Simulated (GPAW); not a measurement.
The Pd L₃ edge of atom 1 in CaP2Pd2 (I4/mmm), with 4 P at 2.47 Å, 4 Pd at 2.94 Å and 4 Ca at 3.19 Å (distorted cuboctahedral, site symmetry -4m2), was computed in 2 ways: excited-electron core hole (neutral cell) and no core hole. Program and functional: GPAW, LDA, Gaussian full width 2.25 eV up to 4 eV, rising linearly to 3.5 eV at 25 eV; cells of 5 and 10 atoms (the run without a hole in the smaller).

Each run is counted from its own lowest empty level or Fermi level and scaled to a mean of 1 over its first 20 eV.

| E (eV) | run 1 | run 2 |
| --- | --- | --- |
| -2.0 | 0.02 | 0.04 |
| -1.4 | 0.08 | 0.16 |
| -0.8 | 0.22 | 0.41 |
| -0.2 | 0.45 | 0.79 |
| 0.4 | 0.72 | 1.15 |
| 1.0 | 0.97 | 1.37 |
| 1.6 | 1.15 | 1.46 |
| 2.2 | 1.31 | 1.51 |
| 2.8 | 1.45 | 1.59 |
| 3.4 | 1.54 | 1.69 |
| 4.0 | 1.52 | 1.71 |
| 4.6 | 1.37 | 1.58 |
| 5.2 | 1.19 | 1.37 |
| 5.8 | 1.07 | 1.18 |
| 6.4 | 1.02 | 1.08 |
| 7.0 | 0.99 | 1.03 |
| 7.6 | 0.92 | 0.96 |
| 8.2 | 0.82 | 0.85 |
| 8.8 | 0.73 | 0.74 |
| 9.4 | 0.70 | 0.67 |
| 10.0 | 0.73 | 0.66 |
| 10.6 | 0.79 | 0.69 |
| 11.2 | 0.84 | 0.73 |
| 11.8 | 0.87 | 0.76 |
| 12.4 | 0.87 | 0.76 |
| 13.0 | 0.86 | 0.74 |
| 13.6 | 0.85 | 0.73 |
| 14.2 | 0.86 | 0.73 |
| 14.8 | 0.90 | 0.74 |
| 15.4 | 0.96 | 0.78 |
| 16.0 | 1.01 | 0.82 |
| 16.6 | 1.02 | 0.84 |
| 17.2 | 1.01 | 0.84 |
| 17.8 | 0.99 | 0.83 |
| 18.4 | 0.98 | 0.81 |
| 19.0 | 0.99 | 0.81 |
| 19.6 | 1.01 | 0.82 |
| 20.2 | 1.03 | 0.84 |
| 20.8 | 1.05 | 0.85 |
| 21.4 | 1.06 | 0.85 |
| 22.0 | 1.07 | 0.86 |
| 22.6 | 1.06 | 0.86 |
| 23.2 | 1.05 | 0.86 |
| 23.8 | 1.03 | 0.85 |
| 24.4 | 0.99 | 0.83 |
| 25.0 | 0.95 | 0.81 |
| 25.6 | 0.91 | 0.78 |
| 26.2 | 0.87 | 0.75 |
| 26.8 | 0.85 | 0.73 |
| 27.4 | 0.84 | 0.72 |
| 28.0 | 0.85 | 0.72 |
| 28.6 | 0.87 | 0.72 |
| 29.2 | 0.91 | 0.73 |
| 29.8 | 0.95 | 0.75 |
| 30.4 | 0.98 | 0.76 |
| 31.0 | 1.01 | 0.78 |
| 31.6 | 1.03 | 0.79 |

Which run is which?

Run 1: excited-electron core hole (neutral cell) (area from −2 to 6 eV 7.7, main maxima 3.6 eV (1.55), 16.6 eV (1.02) and 22.2 eV (1.07)). Run 2: no core hole (area from −2 to 6 eV 9.5, main maxima 3.8 eV (1.71) and 22.8 eV (0.86)). With each curve scaled to its own mean, the area from −2 to 6 eV with the hole is 7.7 against 9.5, and the centre of weight from −1 to 20 eV moves by +1.0 eV (first and strongest maxima below 20 eV: 3.8 eV (1.71) without the hole, 3.6 eV (1.55) and 16.6 eV (1.02) with it): the near-edge weight falls against the higher-lying part.

Run times and hardware (GPAW, LDA, CaP2Pd2, cutoff 430 eV), all on 4 MPI ranks of Intel Xeon Platinum 8375C at 2.90GHz (Ice Lake), shared host:

| run | atoms | k-mesh | spectrum's k-mesh | empty bands | core hole | wall time |
| --- | --- | --- | --- | --- | --- | --- |
| SCF | 5 | 8×8×8 | – | – | – | 31 s |
| core-level spectrum | 5 | 11×11×11 | 9×9×9 | 63 | – | 83 s |
| core-level spectrum | 10 | 5×5×4 | 5×5×5 | 122 | XCH | 2 min |

[Hosts, paths, dates, database ids (printed as entryN), source tags and the programs' standing remarks are cut or masked in the printed files.]

[Lists of maxima count a maximum above −3 eV only where it reaches 4 % of the highest in the window and stands out from its surroundings by 2 % of it (1.5 % where it reaches 55 %); shoulders and weaker maxima are passed over, and of the rest the first, up to two pre-edge ones and the few strongest are named.]
